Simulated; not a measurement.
# N_O (0) in a 54-atom cell of SrO (Fm-3m), part 2 of 2

Wanted: the geometry of N_O at charge 0 in SrO (Fm-3m), and the states that it brings. We take a cell of 54 host atoms with 1 O taken out and 1 N put in.

Plane-wave PAW DFT, r2SCAN; relaxation and single points of a defect supercell.

So far: The starting structure; Geometry, r2SCAN.

## 3. Levels and charges at this geometry

Level of this step: plane-wave PAW DFT, r2SCAN; single point of a neutral defect supercell on the structure relaxed with r2SCAN; PAW set soft_1.

The relaxed structure is kept and the sampling changed to a 2×2×2 shifted mesh. This run also reports how far each state near the gap is spread, and the spin density at the nuclei.

The sampling is now a 2×2×2 shifted mesh.

q0_M1.point/input.yaml reads:

```yaml
crystal:
  checkpoint: "../q0_M1.relax.run"
  host: checkpoint
basis:
  ecutwfc: 500
  xc_grid: 2
hamiltonian:
  xc: r2scan
  pseudopotentials: { kind: paw, paw: { folder: soft_1 } }
kpoints:
  mp_grid: { grid: [2, 2, 2], shift: [0.5, 0.5, 0.5] }
magnetization:
  spin_polarized: true
  initial_magnetization: 1
  spin_locking: { lock_magnetization: hard }
scf:
  occupations: { method: fermi_dirac, width: 0.01 }
  max_iter: 100
output:
  forces: true
  eigenvalues: true
  charged_corrections:
    epsilon: 3.86
    static_epsilon: 21.43
    defect_position: [0.666667, 0.666667, 0.333333]
  eigenstates: { localisation: true }
  populations: true
  efg: {}
  band_densities: [{ bands: [v1, v1] }, { bands: [c1, c1] }]
  write_density: true
  write_potential: true
  volumetric_format: npy
checkpoint:
  read: "../q0_M1.relax.run"
  write: "../q0_M1.point.run"
  compress: false
  write_wavefunctions: false
  write_every: 100000
```

Command:

```console
$ dft run input.yaml --threads 4 --pin off --max-ram 7536MiB --backend cpu --events-out ev --progress --plain --runs-dir out
```

Numbers of over 12 decimals in the logs are rounded to 6 here.

Log:

```text
[...]
crystal.checkpoint: the structure is that of <dir>, a `relax` run, at its step 9: its result, under r2scan at a charge of 0 e; 54 atoms read, 0 with a starting moment; crystal.structure_sha256 for this input is
Sr: output.efg is read without spin–orbit coupling, which moves field gradients at and beside such atoms by some per cent and up to a factor of two; PAW files take it under magnetization.noncollinear and magnetization.spin_orbit
[...]
Crystal: 54 atoms, lattice volume = 927.516 Å³
Basis set: ecut = 500 eV, 23505 PW (Γ), exchange–correlation on 160×160×160 points (8 copies of the dense FFT grid, shifted against one another)
Bands: 270, of which v1, the nominal top of the filled ones, is band 216 counted from 1 (215 counted from 0)
Symmetry: 1 space group operations
[...]
k-points: 4 of 8 (time reversal used)
[...]
Stability of the state it starts from, as read at its close in the collinear treatment: not read, because the mixer in use, unlike msr1, does not test its closes by its own steps (another_mixer); its run was given moments
Starting moments: Σ|m| = 1 μB on 54 of 54 sites; this step starts from the density that it was given
[...]
SCF iter   1: F=—  HF=-111244.187507 eV  |F-HF|=—  |Δ(HF+E_count)|=         —  Δρ=2.89e-4 (↑2.89e-4 ↓2.85e-4)  dr2=3.14e-3  dr2_τ=4.20e-5  dr2_m=3.76e-5  M=1.000 μB ∫|m|=1.120 μB  β_m=1.20  ethr=3.56e-7  ⟨swp⟩=11.5  Hψ=21919  notcnv=0  defer=32
eigensolver tolerance schedule calibrated: the retry pair's looser diagonalisation under-reported the residual by θ = 0.51 (0.13/decade); [...]
[...]
SCF iter   2: F=—  HF=-111244.186974 eV  |F-HF|=—  |Δ(HF+E_count)|=   5.32e-4  Δρ=1.60e-4 (↑1.15e-4 ↓1.60e-4)  dr2=5.59e-4  dr2_τ=1.11e-5  dr2_m=1.83e-5  M=1.000 μB ∫|m|=1.119 μB  β_m=1.20  ethr=3.56e-7  ⟨swp⟩=2.4  Hψ=3345  notcnv=0  defer=25  κ⁻¹=1.0e0(r=1)
[...]
SCF iter  13: F=-111244.189542 eV  HF=-111244.189542 eV  |F-HF|=2.18e-10  |Δ(HF+E_count)|=   2.24e-9  Δρ=1.40e-6 (↑1.26e-6 ↓1.40e-6)  dr2=3.46e-8  dr2_τ=4.80e-10  dr2_m=5.81e-10  M=1.000 μB ∫|m|=1.118 μB  ethr=1.16e-11  ⟨swp⟩=9.5  Hψ=13349  notcnv=0
SCF 1 converged in 13 iterations: F = -111244.189542 eV  dr2 = 3.46e-8
[...]
this state was not tested for a lower state beside it, because the mixer in use, unlike msr1, does not test its closes by its own steps (another_mixer; see scf.mixing.algorithm and scf.lower_state_search)
SCF converged after 13 iterations
Magnetization: 1.0000 μB (216.0000 up, 215.0000 down)
Absolute magnetization: 1.1167 μB (∫|ρ↑−ρ↓|, with the PAW one-centre terms)
[...]
Per-site moments (μB) at R_I (Å): [(-2.629563529655977e-5, 1.057633), (0.015869, 1.053009), (-2.6295516212592388e-5, 1.057582), [... 51 left out ...]
Free energy (F): -111244.189542 eV
[...]
Internal energy: -111244.189542 eV  (E = F + TS)
E sigma→0 (E₀):  -111244.189542 eV
Fermi energy:    8.817909 (↑ 9.683875, ↓ 8.817909) eV
[...]
--- Forces (eV/Å), atoms counted from 1 ---
  atom   1  Sr    -0.00392513    -0.00403225     0.00354986
  atom   2  O      0.00839334     0.00796651    -0.00665065
  [... 11 atoms left out ...]
  atom  14  O     -0.00615149     0.00728847     0.01102404
  [... 12 atoms left out ...]
  atom  27  Sr     0.02673586     0.02773983     0.02274496
  [... 3 atoms left out ...]
  atom  31  Sr    -0.00547014    -0.01054357     0.02021437
  [... 1 atom left out ...]
  atom  33  Sr     0.01028877     0.00462840    -0.01871455
  [... 2 atoms left out ...]
  atom  36  O      0.00586188    -0.00699975    -0.01125543
  [... 1 atom left out ...]
  atom  38  O      0.00674197    -0.00461440     0.00989506
  [... 4 atoms left out ...]
  atom  43  Sr    -0.00941790    -0.00572529     0.01899196
  [... 1 atom left out ...]
  atom  45  Sr     0.00538511     0.00935630    -0.01863137
  [... 3 atoms left out ...]
  atom  49  Sr    -0.02695474    -0.02764506    -0.02334375
  [... 2 atoms left out ...]
  atom  52  N     -0.00020607     0.00271311    -0.00193933
  [... 2 atoms left out ...]
  max |Σ_I F_I| component: 3.21e-3 eV/Å
--- PAW observables at the nuclei: V_zz in 10²¹ V/m², potentials from the cell's mean, atoms counted from 1 ---
  [... 26 lines on atoms farther from the defect left out ...]
  atom  14  O  V_zz =    +0.176998   η = 0.1305   by run symmetry: allowed
            electrostatic potential = -625.919992 V   contact ρ = 2155.764549 e/Å³   contact ρ_s (e/Å³): all electrons +0.003795, valence +0.008600
  [... 24 lines on atoms farther from the defect left out ...]
  atom  27  Sr V_zz =    +4.264108   η = 0.0022   by run symmetry: allowed
[...]
atom  31  Sr V_zz =    -2.689692   η = 0.0478   by run symmetry: allowed
[...]
atom  33  Sr V_zz =    -2.695889   η = 0.0465   by run symmetry: allowed
[...]
atom  36  O  V_zz =    +0.179333   η = 0.1507   by run symmetry: allowed
[...]
atom  38  O  V_zz =    +0.176560   η = 0.1311   by run symmetry: allowed
[...]
atom  43  Sr V_zz =    -2.686801   η = 0.0454   by run symmetry: allowed
[...]
atom  45  Sr V_zz =    -2.687711   η = 0.0477   by run symmetry: allowed
[...]
atom  49  Sr V_zz =    +4.272940   η = 0.0054   by run symmetry: allowed
[...]
atom  52  N  V_zz =   +12.604576   η = 0.0012   by run symmetry: allowed
[...]
--- Band table (eV; the first three rows and the last of 8) ---
[...]
[... further k-points left out ...]
--- Löwdin populations: 54 sites ---
  site symbol       q [e]    m [muB]
     0     Sr      8.3328    -0.0000
     1      O      7.3701     0.0163
  [... 11 atoms left out ...]
    13      O      7.3748     0.0029
  [... 12 atoms left out ...]
    26     Sr      8.3220     0.0131
  [... 3 atoms left out ...]
    30     Sr      8.3450    -0.0038
  [... 1 atom left out ...]
    32     Sr      8.3450    -0.0038
  [... 2 atoms left out ...]
    35      O      7.3748     0.0029
  [... 1 atom left out ...]
    37      O      7.3748     0.0029
  [... 4 atoms left out ...]
    42     Sr      8.3450    -0.0038
  [... 1 atom left out ...]
    44     Sr      8.3450    -0.0038
  [... 3 atoms left out ...]
    48     Sr      8.3220     0.0131
  [... 2 atoms left out ...]
    51      N      6.3662     0.9345
  [... 2 atoms left out ...]
  spilling = 0.018214 (of n_electrons = 431.000000)
--- Band densities, each state counted as filled ---
  window                                       electrons  max residual (eV)  cut levels
  bands: [v1, v1]                    1.000000 + 1.000000             3.4e-4           0
  bands: [c1, c1]                    1.000000 + 1.000000             4.9e-4           0
```

It took 4.9 min on 4 threads of Intel Xeon Platinum 8259CL at 2.50GHz (Skylake/Cascade Lake), shared host; peak memory 6.5 GiB.

In the SCF lines HF is the Harris–Foulkes energy and dr2 the Hartree energy of the density residual, in eV; the loop may stop once dr2 is under the threshold and the program's other checks hold. Hψ counts applications of the Hamiltonian.

Under r2SCAN at a 2×2×2 shifted mesh the largest force component on this structure is 0.03 eV/Å.

States next to the filling edge at the first k-point, on the run's own zero (eigenstates.tsv). The participation number counts the atoms that a state is spread over, of 54; bands count from 0.

| spin | band | energy (eV) | occupation | participation | largest share on | share |
| --- | --- | --- | --- | --- | --- | --- |
| down | 209 | 7.342 | 1.00 | 21.8 | O50 | 0.08 |
| down | 210 | 7.343 | 1.00 | 23.0 | O22 | 0.08 |
| down | 211 | 7.414 | 1.00 | 24.2 | O28 | 0.06 |
| down | 212 | 7.422 | 1.00 | 22.9 | O6 | 0.06 |
| down | 213 | 8.162 | 1.00 | 1.9 | N52 | 0.72 |
| down | 214 | 8.189 | 1.00 | 2.0 | N52 | 0.71 |
| down | 215 | 9.481 | 0.00 | 1.9 | N52 | 0.72 |
| down | 216 | 11.785 | 0.00 | 49.4 | Sr47 | 0.03 |
| down | 217 | 11.797 | 0.00 | 49.4 | Sr27 | 0.03 |
| down | 218 | 11.816 | 0.00 | 49.5 | Sr5 | 0.03 |
| down | 219 | 12.276 | 0.00 | 49.0 | Sr5 | 0.03 |
| up | 210 | 7.342 | 1.00 | 22.0 | O50 | 0.08 |
| up | 211 | 7.342 | 1.00 | 22.4 | O22 | 0.08 |
| up | 212 | 7.409 | 1.00 | 23.6 | O28 | 0.06 |
| up | 213 | 7.424 | 1.00 | 24.6 | O6 | 0.05 |
| up | 214 | 7.805 | 1.00 | 2.3 | N52 | 0.66 |
| up | 215 | 7.838 | 1.00 | 2.4 | N52 | 0.64 |
| up | 216 | 11.778 | 0.00 | 49.4 | Sr33 | 0.03 |
| up | 217 | 11.793 | 0.00 | 49.4 | Sr27 | 0.03 |
| up | 218 | 11.809 | 0.00 | 49.4 | Sr5 | 0.03 |
| up | 219 | 12.268 | 0.00 | 49.0 | Sr27 | 0.03 |
| up | 220 | 12.278 | 0.00 | 49.0 | Sr33 | 0.03 |

Under r2SCAN at the first k-point of a 2×2×2 shifted mesh, the highest filled state is spin down, spread over 2 of 54 atoms, and the lowest empty one, 1.29 eV above it, is spin down, spread over 2 of 54 atoms.

Löwdin populations of the atoms near the centre, and their excess over far atoms of the same element, which can also hold differences between inequivalent host sites (the log counts sites from 0):

| atom | distance from the centre (Å) | electrons | excess |
| --- | --- | --- | --- |
| N52 | 0.01 | 6.366 | - |
| Sr49 | 2.57 | 8.322 | -0.011 |
| Sr27 | 2.58 | 8.322 | -0.011 |
| Sr33 | 2.64 | 8.345 | 0.012 |
| Sr31 | 2.64 | 8.345 | 0.012 |
| Sr45 | 2.64 | 8.345 | 0.012 |
| Sr43 | 2.64 | 8.345 | 0.012 |
| O38 | 3.64 | 7.375 | -0.001 |

The largest moments in the atoms' spheres: N52 0.78, Sr49 0.02, Sr27 0.02, O2 0.02, O30 0.02, O36 0.00 μB.

Contact couplings A = (2/3) μ0 ge μB gN μN ρs / (2S h), for each element's most abundant magnetic isotope:

| atom | isotope | distance from the centre (Å) | contact spin density (e/Å³) | A (MHz) |
| --- | --- | --- | --- | --- |
| Sr49 | 87Sr | 2.57 | 1.09 | -31.2 |
| Sr27 | 87Sr | 2.58 | 1.08 | -31.2 |
| N52 | 14N | 0.01 | 0.484 | 23.2 |
| Sr31 | 87Sr | 2.64 | -0.205 | 5.9 |
| Sr45 | 87Sr | 2.64 | -0.205 | 5.9 |
| Sr33 | 87Sr | 2.64 | -0.205 | 5.9 |
| Sr43 | 87Sr | 2.64 | -0.205 | 5.9 |
| O2 | 17O | 5.12 | 0.0467 | -4.2 |
| O30 | 17O | 5.13 | 0.0465 | -4.2 |
| Sr5 | 87Sr | 7.74 | 0.0288 | -0.8 |

Spin density in the ac plane at fractional y = 0.667, through the centre, with atoms of O and N within 0.45 Å of it.

Ten even steps from '_' (-0.01 e/Å³) to '@' (0.60 e/Å³), each cell a mean:
```
______________________________________________________________
______________________________________________________________
______________________________________________________________
______________________________________________________________
______________________________________________________________
______________________________________________________________
______________________________________________________________
______________________________________________________________
______________________________________________________________
______________________________________________________________
______________________________________________________________
______________________________________________________________
______________________________________________________________
__________________________________......______________________
__________________________________..==**--____________________
____________________________________::%%%%++--..______________
______________________________________..::@@@@--..____________
__________________________________________..--::..____________
______________________________________________________________
______________________________________________________________
______________________________________________________________
______________________________________________________________
______________________________________________________________
______________________________________________________________
```
Columns run along a (10.9 Å), rows up along c (10.9 Å). Atoms in or near the plane, at fractional coordinates: O at (0.00, 0.00), O at (0.00, 0.33), O at (0.00, 0.67), O at (0.33, 0.00), O at (0.33, 0.33), O at (0.33, 0.67), O at (0.67, 0.00), N at (0.67, 0.33), O at (0.67, 0.67).

Electrostatic potential energy in the ac plane at fractional y = 0.667, through the centre, with atoms of O and N within 0.45 Å of it. With pseudopotentials it is smooth inside the atoms' cores, unlike the true potential.

Values in eV, 13 rows by 16 columns, each cell a mean:
```
-14   7  11  10   8 -12  -2  12  10  11  -6 -12  11  10  11   3
 12  12  11   9  10  11  12  11   9   9  11  12  12  10   9  10
 11   9  10  11  11  11  10   9  11  11  11  10   9  10  11  11
  0  11  10  12  -2  -7  10  10  11   6 -11   6  10  10  11  -9
-24   6  11  11   3 -23  -5  12  10   9 -17 -17  11  10  11  -7
  9  11  11   9  10  10  10  12  10  10  11  10  12  10   9  11
 10  10  10  10  11  11  10  10  10  11  11  11  10  10  10  11
  8  10   9  12   6   5  11   9  10   8   2  11  10  10  12   2
-23   8  11  11  -5 -26   0  11  11   5 -25 -14  11  11  11 -16
 -1   9  11   9  11   1   5  12  10  11   6  -2  10  10  10  10
 11  11  10   9  10  11  11  10  10  10  11  11  11  10   9  10
 11   9   9  12  11  11  10   9  11  12  11  11   9  10  12  10
-12  10  10  12  -7 -20   6  11  11   4 -22  -2  11  11  11 -18
```
Columns run along a (10.9 Å; values clipped at the 3rd and 97th percentile), rows up along c (10.9 Å). Atoms in or near the plane, at fractional coordinates: O at (0.00, 0.00), O at (0.00, 0.33), O at (0.00, 0.67), O at (0.33, 0.00), O at (0.33, 0.33), O at (0.33, 0.67), O at (0.67, 0.00), N at (0.67, 0.33), O at (0.67, 0.67).

Valence density in the ac plane at fractional y = 0.667, through the centre, with atoms of O and N within 0.45 Å of it. It is the smooth field of the valence electrons, not physical close to the nuclei.

Ten steps, logarithmic in the rise over the least value, from '0' (0.1 e/Å³) to '9' (6.9 e/Å³), each cell a mean:
```
9863100147997410013689852000258
6653100013565420001356642100024
2332100000233210000012321000001
0000000000000000000000000000000
0000000111000000011110000000111
3100001344320000124442100002344
7420001367753100135786410002468
9852001369986300025899741001479
9863100147997410013689852000258
6653100013566420001256642100024
2322100000223210000012321000001
0000000000000000000000000000000
0000000111000000011110000000111
3100001344320000123443100002344
7520001467753100135676420002478
9852001369986200025788641001479
9863100147997410013678752000258
6653100013565420001356542100024
2332100000223210000122321000001
0000000000000000000000110000000
0000000111000000011100000000111
3100001344320000123442100002344
7520001467753100135776310002478
9852001369986200025899631001479
```
Columns run along a (10.9 Å), rows up along c (10.9 Å). Atoms in or near the plane, at fractional coordinates: O at (0.00, 0.00), O at (0.00, 0.33), O at (0.00, 0.67), O at (0.33, 0.00), O at (0.33, 0.33), O at (0.33, 0.67), O at (0.67, 0.00), N at (0.67, 0.33), O at (0.67, 0.67).

From the caveats of place-levels on the r2SCAN run of this state at a 2×2×2 shifted mesh, each cut to its opening words:

- charge 0 (1 μB): its alignment with the host at atomic sites is doubtful: the cell is too small to show whether the defect's potential has decayed: take a larger one
- charge 0 (1 μB): flagged: stability check not made

## 4. Outcome

- charge: 0
- total moment: 1.00 μB, locked in the input
- energy gained in the first finished relaxation of this state as set up: 0.46 eV, from the randomly displaced start
- largest displacement from the ideal sites: 0.06 Å
- neighbours of N52: Sr 2.58, Sr 2.58, Sr 2.64, Sr 2.64, Sr 2.64, Sr 2.64 Å
- move of N52 off its site: 0.00 Å
- highest filled state at the first k-point: spin down, spread over 2 of 54 atoms
- lowest empty state at the first k-point: 1.29 eV above it, spin down, spread over 2 of 54 atoms
- largest moment in an atom's sphere: 0.78 μB on N52
- largest contact hyperfine coupling: -31 MHz (87Sr, Sr49)

**Reading.** At charge 0 the cell relaxes by 0.46 eV from its start (a figure that depends in part on that start) in its first finished relaxation; after the last one (r2SCAN) atoms stand up to 0.06 Å from the ideal sites; at the first k-point the highest filled state is spread over 2 of 54 atoms and the lowest empty one lies 1.29 eV above it. place-levels (r2SCAN) holds charge 0 at 1 μB, and puts (0/−1) at 1.83 eV above the valence top, with a gap of 3.80 eV. The energy fell by 0.462 eV from the randomly displaced start; against the sites as typed, Sr45 ends farthest off, by 0.06 Å, once the mean shift is taken out. Keep in mind: r2SCAN makes the gap too small and tends to spread out bound carriers.

[Logs are printed without paths, hosts, clocks, repeated set-up lines and the standing remarks that a program may print on its own settings, such as how far it seeks lower states.]

[Hosts, paths, dates, database ids (printed as entryN), source tags and the programs' standing remarks are cut or masked in the printed files.]

[A defect's name tells the site on which it was built; relaxed atoms can leave that site.]

[For some hosts the program warned that the k-mesh of the response run may be too coarse for force constants and the static dielectric constant; such warnings are not shown here.]
